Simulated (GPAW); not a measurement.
# SnP (I4mm): the P K absorption edge, part 2 of 3

Aim: the near-edge shape at the P K edge of SnP (I4mm), and what the core hole does to it.

GPAW 26.7.0; X-ray absorption from dipole matrix elements to empty bands, plane-wave PAW LDA.

So far. Step 2 (The field without a hole): The mesh shows no gap, so the system is treated as a metal and the core electron is put at the Fermi level (neutral cell). Step 3 (Spectrum without a core hole, P atom 2): Main maxima below 24 eV (height): 0.8 eV (1.20), 4.6 eV (2.07) and 13.3 eV (0.82). A K edge sees empty p states on the absorber.

## Step 5: Spectrum with XCH, P atom 2

The holes are 6.8 Å apart. In GPAW the data set carries the hole's charge, so charge=0 means a charged cell and charge=-1 a neutral one. The excited electron is kept in the cell, where it fills the lowest empty states and screens the hole. After the field has converged, empty bands are computed with the density fixed and the dipole matrix elements are summed.

xas.py reads:

```python
import numpy as np
from ase import Atoms
from ase.parallel import parprint, paropen
from gpaw import GPAW, PW, FermiDirac, Mixer, MixerDif, setup_paths
from gpaw.test import gen
setup_paths.insert(0, '.')
gen('P', name='fch1s', xcname='LDA', corehole=(1, 0, 1), write_xml=True)
from gpaw.mpi import world
world.barrier()

atoms = Atoms('Sn6P6',
    cell=[[-1.9155, -5.7465, 2.9815],
     [-1.9155, 5.7465, 2.9815],
     [-3.831, 0, -5.963]],
    scaled_positions=[[0, 0, 0],
     [0.66666667, 0.33333333, 0],
     [0.33333333, 0.66666667, 0],
     [0.5, 0.5, 0.5],
     [0.16666667, 0.83333333, 0.5],
     [0.83333333, 0.16666667, 0.5],
     [0.214, 0.214, 0.786],
     [0.88066667, 0.54733333, 0.786],
     [0.54733333, 0.88066667, 0.786],
     [0.714, 0.714, 0.286],
     [0.38066667, 0.04733333, 0.286],
     [0.04733333, 0.38066667, 0.286]],
    pbc=True)
atoms.calc = calc = GPAW(legacy_gpaw=True, mode=PW(430), xc='LDA', setups={6: 'fch1s'},
    kpts={'size': (5, 5, 4), 'gamma': True}, occupations=FermiDirac(0.1),
    charge=-1, mixer=Mixer(0.1, 5, 50), maxiter=150,
    convergence={'density': 0.0001}, txt='scf.txt')
energy = atoms.get_potential_energy() + calc.get_reference_energy()
ef = calc.get_fermi_level()
out = dict(energy=energy, fermi=ef, forces=atoms.get_forces().tolist())
parprint(f'all-electron energy {energy:.4f} eV, Fermi level {ef:.4f} eV')
ev = np.array([[calc.get_eigenvalues(k, s) for k in range(len(calc.get_ibz_k_points()))] for s in range(calc.get_number_of_spins())])
out['homo'], out['lumo'], out['counts'] = ev[ev < ef].max(), ev[ev > ef].min(), sorted(set((ev < ef).sum((0, 2)).tolist()))
out['filled'] = (ev[:, 0] < ef).sum(1).tolist()

from ase.units import Ha
from gpaw.xas import dipole_matrix_elements
nb = int(calc.get_number_of_electrons() / 2) + 159
top, nb = nb, nb + 8 + nb // 12
nscf = calc.fixed_density(kpts={'size': (6, 6, 5), 'gamma': True}, nbands=nb,
    convergence={'bands': top, 'eigenstates': 1e-5}, maxiter=60, txt='nscf.txt')
cell = atoms.cell.array
ops = [cell.T @ U.T @ np.linalg.inv(cell.T) for U in nscf.wfs.kd.symmetry.op_scc]
E = np.arange(-6, 34, 0.1)
fwhm = np.interp(E, [4, 25], [0.9, 3.5])
Y, X, zero, highest = 0, 0, 1e9, 1e9
for spin in range(nscf.get_number_of_spins()):
    wfs = nscf.wfs
    A = dipole_matrix_elements(wfs.setups[6])
    eps = np.zeros((wfs.kd.nibzkpts, nb))
    d = np.zeros((3, A.shape[1], wfs.kd.nibzkpts, nb), complex)
    for kpt in wfs.kpt_u:
        if kpt.s == spin and 6 in kpt.P_ani:
            eps[kpt.k] = kpt.eps_n * Ha
            d[:, :, kpt.k] = (kpt.weight * wfs.nspins / 2) ** 0.5 * np.inner(A, kpt.P_ani[6])
    world.sum(eps)
    world.sum(d)
    T = np.einsum('amkn,bmkn->abkn', d, d.conj()).real
    T = sum(np.einsum('ai,ijkn,bj->abkn', R, T, R) for R in ops) / len(ops)
    empty = eps > ef
    zero, highest = min(zero, eps[empty].min()), min(highest, eps[:, top - 1].min())
    lines = [(eps, T, empty)] if spin == 0 else lines + [(eps, T, empty)]
for eps, T, empty in lines:
    f = np.einsum('aakn->akn', T).reshape(3, -1)
    x = eps.ravel() - zero
    w = np.interp(x, E, fwhm) / 2.35482
    g = np.exp(-0.5 * ((E[:, None] - x) / w) ** 2) / (w * (2 * np.pi) ** 0.5)
    Y = Y + (f * empty.ravel()) @ g.T
    X = X + (f * ~empty.ravel()) @ g.T
out.update(E=E.round(2).tolist(), xas=Y.tolist(), xes=X.tolist(), zero=zero, valid=highest - zero, nk=len(eps), nb=nb)
for i in range(0, len(E), 10):
    parprint(f'{E[i]:7.2f}', *(f'{v:10.3e}' for v in Y[:, i]))
import json
with paropen('out.json', 'w') as f:
    json.dump(out, f)
```

Command:

```console
OMP_NUM_THREADS=1 mpirun -n 4 gpaw python xas.py
```

Numbers of over 12 decimals in the logs are rounded to 6 here.

What it wrote:

```text
Input parameters:
  charge: -1
  convergence: {density: 0.0001}
  kpts: {gamma: True,
         size: (5, 5, 4)}
  maxiter: 150
  mixer: {backend: pulay,
          beta: 0.1,
          method: separate,
          nmaxold: 5,
          weight: 50}
  mode: {ecut: 430.0,
         name: pw}
  occupations: {fixmagmom: False,
                name: fermi-dirac,
                width: 0.1}
  setups: {6: fch1s}

Initialize ...

[... PAW data sets ...]

Reference energy: -1060671.594561  # eV

Spin-paired calculation

[... convergence settings ...]
Symmetries present (total): 2
  [... symmetry matrices ...]

100 k-points: 5 x 5 x 4 Monkhorst-Pack grid + [0.000000,0.000000,1/8]
33 k-points in the irreducible part of the Brillouin zone
       k-points in crystal coordinates                weights
   0:     0.00000000    0.00000000    0.00000000          1/100
   1:     0.00000000    0.00000000    0.25000000          2/100
   2:     0.00000000    0.00000000    0.50000000          1/100
   3:     0.20000000   -0.20000000    0.00000000          2/100
   4:     0.20000000   -0.20000000    0.25000000          4/100
   5:     0.20000000   -0.20000000    0.50000000          2/100
   6:     0.20000000    0.00000000   -0.25000000          4/100
   7:     0.20000000    0.00000000    0.00000000          4/100
   8:     0.20000000    0.00000000    0.25000000          4/100
   9:     0.20000000    0.00000000    0.50000000          4/100
          ...
  32:     0.40000000    0.40000000    0.50000000          2/100

Wave functions: Plane wave expansion
  Cutoff energy: 430.000 eV
  Number of coefficients (min, max): 5262, 5331
  Pulay-stress correction: 0.000000 eV/Ang^3 (de/decut=0.000000)
  Using FFTW library
  Wavefunction extrapolation:
    Improved wavefunction reuse through dual PAW basis

Occupation numbers: Fermi-Dirac:
  width: 0.1000  # eV

Eigensolver
   Davidson(niter=2)

Densities:
  Coarse grid: 35*35*35 grid
  Fine grid: 70*70*70 grid
  Total Charge: 0.000000

Density mixing:
  Method: separate
  Backend: pulay
  Linear mixing parameter: 0.1
  old densities: 5
  Width of damping distribution: 1.1
  Damping of long wavelength oscillations: 50

[... Hamiltonian set-up ...]
Number of atoms: 12
Number of atomic orbitals: 78
Number of bands in calculation: 73
Number of valence electrons: 115
Bands to converge: occupied

... initialized

Initializing position-dependent things.

Density initialized from atomic densities
Creating initial wave functions:
  73 bands from LCAO basis set

                    Sn

              P SnSn

           P        P
              Sn        Sn
        P         P
            Sn

              P

Atomic positions and initial magnetic moments

Positions:
   0 Sn     0.000000    0.000000    0.000000    ( 0.0000,  0.0000,  0.0000)
   1 Sn    -1.915500   -1.915500    2.981500    ( 0.0000,  0.0000,  0.0000)
   2 Sn    -1.915500    1.915500    2.981500    ( 0.0000,  0.0000,  0.0000)
   3 Sn    -3.831000    0.000000    0.000000    ( 0.0000,  0.0000,  0.0000)
   4 Sn    -3.831000    3.831000    0.000000    ( 0.0000,  0.0000,  0.0000)
   5 Sn    -3.831000   -3.831000    0.000000    ( 0.0000,  0.0000,  0.0000)
   6 P     -3.831000   -0.000000   -3.410836    ( 0.0000,  0.0000,  0.0000)
   7 P     -5.746500   -1.915500   -0.429336    ( 0.0000,  0.0000,  0.0000)
   8 P     -5.746500    1.915500   -0.429336    ( 0.0000,  0.0000,  0.0000)
   9 P     -3.831000    0.000000    2.552164    ( 0.0000,  0.0000,  0.0000)
  10 P     -1.915500   -1.915500   -0.429336    ( 0.0000,  0.0000,  0.0000)
  11 P     -1.915500    1.915500   -0.429336    ( 0.0000,  0.0000,  0.0000)

Unit cell:
           periodic     x           y           z      points  spacing
  1. axis:    yes   -1.915500   -5.746500    2.981500    35     0.1606
  2. axis:    yes   -1.915500    5.746500    2.981500    35     0.1606
  3. axis:    yes   -3.831000    0.000000   -5.963000    35     0.1842

  Lengths:   6.751351   6.751351   7.087590
  Angles:  102.602544 102.602544 116.676765

Effective grid spacing dv^(1/3) = 0.1830

iter:   1   -81.247385
iter:   2   -78.342960   -1.17  -1.23
iter:   3   -76.003372   -1.28  -1.30
iter:   4   -76.164471   -2.17  -1.50
iter:   5   -75.842376   -2.44  -1.59
iter:   6   -75.813681   -2.17  -1.89
iter:   7   -75.782206   -3.57  -2.29
iter:   8   -75.779745c  -4.05  -2.72
iter:   9   -75.778957c  -4.97  -3.01
iter:  10   -75.778897c  -5.95  -3.17
iter:  11   -75.778839c  -5.28  -3.23
iter:  12   -75.778819c  -6.09  -3.47
iter:  13   -75.778810c  -7.13  -3.61
iter:  14   -75.778809c  -6.92  -3.80
iter:  15   -75.778806c  -7.83c -4.20c

Converged after 15 iterations.

Dipole moment: (1.450172, 0.000000, -4.863406) |e|*Ang

Energy contributions relative to reference atoms: (reference = -1060671.594561)

Kinetic:        +91.898441
Potential:      -88.071262
External:        +0.000000
XC:             -79.504413
Entropy (-ST):   -0.119745
Local:           -0.041699
SIC:             +0.000000
--------------------------
Free energy:    -75.838678
Extrapolated:   -75.778806

Showing only first 2 kpts
 Kpt  Band  Eigenvalues  Occupancy
  0    55      6.30052    1.99977
  0    56      6.53910    1.99754
  0    57      6.84702    1.94780
  0    58      6.87400    1.93218

  1    55      6.02570    1.99999
  1    56      6.69688    1.98813
  1    57      7.69083    0.01603
[...]
Fermi level: 7.20896

No gap
No difference between direct/indirect transitions

Forces in eV/Ang:
  0 Sn   -0.06214    0.00000   -0.70564
  1 Sn   -0.35407   -0.30570   -0.38214
  2 Sn   -0.35407    0.30570   -0.38214
  3 Sn    0.05384    0.00000   -0.18000
  4 Sn    0.35642   -0.33557   -0.34661
  5 Sn    0.35642    0.33557   -0.34661
  6 P     0.00792    0.00000    0.29197
  7 P     0.07095   -0.04060    0.45296
  8 P     0.07095    0.04060    0.45296
  9 P    -0.00030    0.00000    0.36493
 10 P    -0.07154    0.04925    0.41124
 11 P    -0.07154   -0.04925    0.41124
Scalar-relativistic atomic LDA calculation for P (Phosphorus, Z=15)
Core hole in 1s state (1s occupation: 1.0)
450 radial gridpoints.
|------------------------------------------------|
|------------------------------------------------|
[... the atom generator's iteration count ...]

Energy contributions:
-------------------------
Kinetic:     +261.768075
XC:           -17.966184
Potential:   -505.274962
-------------------------
Total:       -261.473071

state      eigenvalue         ekin         rmax
-----------------------------------------------
1s^1.0 :   -82.316117   109.824186        0.067
2s^2.0 :    -7.841975    17.549438        0.402
2p^6.0 :    -6.203561    17.373857        0.327
3s^2.0 :    -0.984498     2.880452        1.418
3p^3.0 :    -0.625684     2.280322        1.541
-----------------------------------------------
(units: Bohr and Hartree)

Generating PAW setup
Kinetic energy of the core from tauc = 249.749155
Cutoffs:
rc(s)=1.800
rc(p)=1.800
rc(d)=1.800
rc(vbar)=1.620
rc(comp)=1.800
rc(nct)=1.800

Kinetic energy of the core states: 249.166204
Charge: 1.0
Core electrons: 9.0
Valence electrons: 5.0
Pseudo-core charge: 0.082129
Shape function alpha=3.086
Pseudo-electron charge 5.474914
state    eigenvalue         norm
--------------------------------
3s(2) :    -0.984498     1.193424
*s    :     0.015502
3p(3) :    -0.625684     1.001979
*p    :     0.374316
*d    :     0.000000
--------------------------------

Diagonalizing with gridspacing h=0.050

state   all-electron     PAW
-------------------------------
3s:      -0.984498    -0.984928
3p:      -0.625684    -0.626173
*d:                   -0.152187
*f:                   -0.017358
-------------------------------
all-electron energy -1060747.3734 eV, Fermi level 7.2090 eV
[...]
31.00  3.390e-06  3.389e-06  3.826e-06
  32.00  3.492e-06  3.500e-06  3.751e-06
  33.00  3.320e-06  3.327e-06  3.468e-06
```

It took 10 min on 4 MPI ranks of Arm Neoverse V2, shared host; peak memory 0.82 GiB; 41 min of CPU time.

The P K spectrum, P atom 2, excited-electron core hole (neutral cell) (energy from the lowest empty level; intensity scaled to a mean of 1 over the first 20 eV; polarised curves are means over the symmetry-equivalent atoms):

```csv
E (eV),isotropic,ε ⊥ c,ε ∥ c
-2.0,0.00,0.00,0.00
-1.4,0.00,0.00,0.00
-0.8,0.03,0.04,0.02
-0.2,0.46,0.58,0.21
0.4,1.21,1.55,0.51
1.0,0.88,1.01,0.62
1.6,0.89,0.62,1.44
2.2,1.75,1.24,2.75
2.8,2.16,1.98,2.53
3.4,2.08,2.25,1.74
4.0,2.11,2.30,1.74
4.6,1.71,1.75,1.64
5.2,1.38,1.41,1.32
5.8,1.25,1.31,1.13
6.4,1.11,1.18,0.96
7.0,1.00,1.11,0.80
7.6,0.82,0.95,0.55
8.2,0.62,0.73,0.39
8.8,0.52,0.58,0.40
9.4,0.50,0.51,0.50
10.0,0.53,0.46,0.68
10.6,0.59,0.43,0.93
11.2,0.69,0.46,1.14
11.8,0.76,0.56,1.18
12.4,0.81,0.69,1.03
13.0,0.82,0.79,0.87
13.6,0.80,0.81,0.79
14.2,0.80,0.80,0.80
14.8,0.82,0.81,0.85
15.4,0.85,0.83,0.88
16.0,0.85,0.84,0.87
16.6,0.83,0.83,0.83
17.2,0.81,0.81,0.80
17.8,0.79,0.79,0.79
18.4,0.78,0.78,0.78
19.0,0.77,0.77,0.76
19.6,0.77,0.79,0.74
20.2,0.79,0.82,0.73
20.8,0.82,0.87,0.71
21.4,0.86,0.93,0.71
22.0,0.91,1.00,0.72
22.6,0.96,1.06,0.75
23.2,1.02,1.12,0.81
23.8,1.07,1.16,0.87
24.4,1.10,1.18,0.94
25.0,1.10,1.16,0.99
25.6,1.07,1.11,1.01
26.2,1.02,1.03,1.00
26.8,0.96,0.95,0.98
27.4,0.90,0.88,0.94
28.0,0.85,0.82,0.92
28.6,0.83,0.79,0.91
29.2,0.84,0.79,0.94
29.8,0.87,0.82,0.97
30.4,0.92,0.87,1.01
```

Main maxima below 24 eV (height): 0.5 eV (1.23), 2.9 eV (2.17), 4.0 eV (2.11) and 15.7 eV (0.85). 

The total-energy difference is 2146.39 eV. One term is added: -15.84 eV, since the hole is spin-paired here and a spin-polarised one costs that much less in the free atom (computed apart). The photon energy is then 2130.55 eV. The functional leaves an error in such absolute values: in the free atom LDA prices this hole 8.5 eV below PBE (computed apart), and PBE is itself good to a few eV.

## Step 6: Reference energy of the supercell

The cell and mesh change for the next run, so it gets a reference energy of its own.

scf.py reads:

```python
import numpy as np
from ase import Atoms
from ase.parallel import parprint, paropen
from gpaw import GPAW, PW, FermiDirac, Mixer, MixerDif, setup_paths
from gpaw.test import gen
setup_paths.insert(0, '.')
gen('P', name='nch1s', xcname='LDA', corehole=(1, 0, 0), write_xml=True)
from gpaw.mpi import world
world.barrier()

atoms = Atoms('Sn2P2',
    cell=[[-1.9155, 1.9155, 2.9815],
     [1.9155, -1.9155, 2.9815],
     [3.831, 3.831, 0]],
    scaled_positions=[[0, 0, 0],
     [0.5, 0.5, 0.5],
     [0.428, 0.428, 0],
     [0.928, 0.928, 0.5]],
    pbc=True)
atoms.calc = calc = GPAW(legacy_gpaw=True, mode=PW(430), xc='LDA', setups={2: 'nch1s'},
    kpts={'size': (6, 6, 5), 'gamma': True}, occupations=FermiDirac(0.1),
    charge=0, mixer=Mixer(0.1, 5, 50), maxiter=150,
    convergence={'density': 0.0001}, txt='scf.txt')
energy = atoms.get_potential_energy() + calc.get_reference_energy()
ef = calc.get_fermi_level()
out = dict(energy=energy, fermi=ef, forces=atoms.get_forces().tolist())
parprint(f'all-electron energy {energy:.4f} eV, Fermi level {ef:.4f} eV')
ev = np.array([[calc.get_eigenvalues(k, s) for k in range(len(calc.get_ibz_k_points()))] for s in range(calc.get_number_of_spins())])
out['homo'], out['lumo'], out['counts'] = ev[ev < ef].max(), ev[ev > ef].min(), sorted(set((ev < ef).sum((0, 2)).tolist()))
out['filled'] = (ev[:, 0] < ef).sum(1).tolist()
import json
with paropen('out.json', 'w') as f:
    json.dump(out, f)
```

Command:

```console
OMP_NUM_THREADS=1 mpirun -n 4 gpaw python scf.py
```

What it wrote:

```text
Input parameters:
  convergence: {density: 0.0001}
  kpts: {gamma: True,
         size: (6, 6, 5)}
  maxiter: 150
  mixer: {backend: pulay,
          beta: 0.1,
          method: separate,
          nmaxold: 5,
          weight: 50}
  mode: {ecut: 430.0,
         name: pw}
  occupations: {fixmagmom: False,
                name: fermi-dirac,
                width: 0.1}
  setups: {2: nch1s}

Initialize ...

[...]
3s(2) :    -0.515028     1.126397
*s    :     0.484972
3p(3) :    -0.205646     1.006802
*p    :     0.794354
*d    :     0.000000
--------------------------------

Diagonalizing with gridspacing h=0.050

state   all-electron     PAW
-------------------------------
3s:      -0.515028    -0.515337
3p:      -0.205646    -0.205904
*d:                    0.038554
*f:                    0.072541
-------------------------------
all-electron energy -354297.9003 eV, Fermi level 7.0561 eV
[key lines of the parts left out:]
Converged after 18 iterations.
Dipole moment: (-0.000000, 0.000000, 7.859242) |e|*Ang
Free energy:    -21.538593
Fermi level: 7.05615
```

The job ended after 9.3 s (4 MPI ranks; peak memory 0.19 GiB; 37 s of CPU time).

## Step 7: Spectrum with XCH, P atom 2

A smaller cell brings the holes closer; here they are 4.0 Å apart.

Changed against the first core-hole run: supercell atoms from 12 to 4; the field's mesh follows (5×5×4 to 6×6×5).

Edit xas.py of step 5 so:

```diff
@@ -10,21 +10,13 @@
 
-atoms = Atoms('Sn6P6',
-    cell=[[-1.9155, -5.7465, 2.9815],
-     [-1.9155, 5.7465, 2.9815],
-     [-3.831, 0, -5.963]],
+atoms = Atoms('Sn2P2',
+    cell=[[-1.9155, 1.9155, 2.9815],
+     [1.9155, -1.9155, 2.9815],
+     [3.831, 3.831, 0]],
     scaled_positions=[[0, 0, 0],
-     [0.66666667, 0.33333333, 0],
-     [0.33333333, 0.66666667, 0],
      [0.5, 0.5, 0.5],
-     [0.16666667, 0.83333333, 0.5],
-     [0.83333333, 0.16666667, 0.5],
-     [0.214, 0.214, 0.786],
-     [0.88066667, 0.54733333, 0.786],
-     [0.54733333, 0.88066667, 0.786],
-     [0.714, 0.714, 0.286],
-     [0.38066667, 0.04733333, 0.286],
-     [0.04733333, 0.38066667, 0.286]],
+     [0.428, 0.428, 0],
+     [0.928, 0.928, 0.5]],
     pbc=True)
-atoms.calc = calc = GPAW(legacy_gpaw=True, mode=PW(430), xc='LDA', setups={6: 'fch1s'},
-    kpts={'size': (5, 5, 4), 'gamma': True}, occupations=FermiDirac(0.1),
+atoms.calc = calc = GPAW(legacy_gpaw=True, mode=PW(430), xc='LDA', setups={2: 'fch1s'},
+    kpts={'size': (6, 6, 5), 'gamma': True}, occupations=FermiDirac(0.1),
     charge=-1, mixer=Mixer(0.1, 5, 50), maxiter=150,
@@ -41,5 +33,5 @@
 from gpaw.xas import dipole_matrix_elements
-nb = int(calc.get_number_of_electrons() / 2) + 159
+nb = int(calc.get_number_of_electrons() / 2) + 55
 top, nb = nb, nb + 8 + nb // 12
-nscf = calc.fixed_density(kpts={'size': (6, 6, 5), 'gamma': True}, nbands=nb,
+nscf = calc.fixed_density(kpts={'size': (8, 8, 6), 'gamma': True}, nbands=nb,
     convergence={'bands': top, 'eigenstates': 1e-5}, maxiter=60, txt='nscf.txt')
@@ -52,3 +44,3 @@
     wfs = nscf.wfs
-    A = dipole_matrix_elements(wfs.setups[6])
+    A = dipole_matrix_elements(wfs.setups[2])
     eps = np.zeros((wfs.kd.nibzkpts, nb))
@@ -56,5 +48,5 @@
     for kpt in wfs.kpt_u:
-        if kpt.s == spin and 6 in kpt.P_ani:
+        if kpt.s == spin and 2 in kpt.P_ani:
             eps[kpt.k] = kpt.eps_n * Ha
-            d[:, :, kpt.k] = (kpt.weight * wfs.nspins / 2) ** 0.5 * np.inner(A, kpt.P_ani[6])
+            d[:, :, kpt.k] = (kpt.weight * wfs.nspins / 2) ** 0.5 * np.inner(A, kpt.P_ani[2])
     world.sum(eps)
```

Command:

```console
OMP_NUM_THREADS=1 mpirun -n 4 gpaw python xas.py
```

What it wrote:

```text
Input parameters:
  charge: -1
  convergence: {density: 0.0001}
  kpts: {gamma: True,
         size: (6, 6, 5)}
  maxiter: 150
  mixer: {backend: pulay,
          beta: 0.1,
          method: separate,
          nmaxold: 5,
          weight: 50}
  mode: {ecut: 430.0,
         name: pw}
  occupations: {fixmagmom: False,
                name: fermi-dirac,
                width: 0.1}
  setups: {2: fch1s}

Initialize ...

[...]
*p    :     0.374316
*d    :     0.000000
--------------------------------

Diagonalizing with gridspacing h=0.050

state   all-electron     PAW
-------------------------------
3s:      -0.984498    -0.984928
3p:      -0.625684    -0.626173
*d:                   -0.152187
*f:                   -0.017358
-------------------------------
all-electron energy -352151.5621 eV, Fermi level 7.4221 eV
[...]
32.00  3.408e-06  3.408e-06  3.635e-06
  33.00  3.204e-06  3.204e-06  3.397e-06
[key lines of the parts left out:]
Converged after 16 iterations.
Dipole moment: (-0.000000, 0.000000, 7.885600) |e|*Ang
Free energy:    -32.765804
Fermi level: 7.42210
```

Run time: 42 s. Hardware: 4 MPI ranks; peak memory 0.31 GiB; 2.8 min of CPU time.

These settings depart from the first run's and aren't meant as converged.

Against the first run the r.m.s. difference is 17 %. The highest intensity below 16 eV goes from 2.9 eV (2.17) to 3.5 eV (2.76).

```csv
E (eV),first run,this run
-2.0,0.00,0.00
-0.5,0.15,0.12
1.0,0.88,0.61
2.5,2.04,1.92
4.0,2.11,2.47
5.5,1.32,1.29
7.0,1.00,0.74
8.5,0.55,0.47
10.0,0.53,0.53
11.5,0.73,0.77
13.0,0.82,0.87
14.5,0.81,0.89
16.0,0.85,0.84
17.5,0.80,0.76
19.0,0.77,0.79
20.5,0.80,0.83
22.0,0.91,0.92
23.5,1.04,1.06
25.0,1.10,1.09
26.5,0.99,0.97
28.0,0.85,0.86
29.5,0.85,0.88
```

(Part 2 of 3 ends here.)

[Banner, clock and machine lines of the logs are left out without a mark of their own.]

[Logs are printed without paths, hosts, clocks, repeated set-up lines and the standing remarks that a program may print on its own settings, such as how far it seeks lower states.]

[Hosts, paths, dates, database ids (printed as entryN), source tags and the programs' standing remarks are cut or masked in the printed files.]

[Lists of maxima count a maximum above −3 eV only where it reaches 4 % of the highest in the window and stands out from its surroundings by 2 % of it (1.5 % where it reaches 55 %); shoulders and weaker maxima are passed over, and of the rest the first, up to two pre-edge ones and the few strongest are named.]
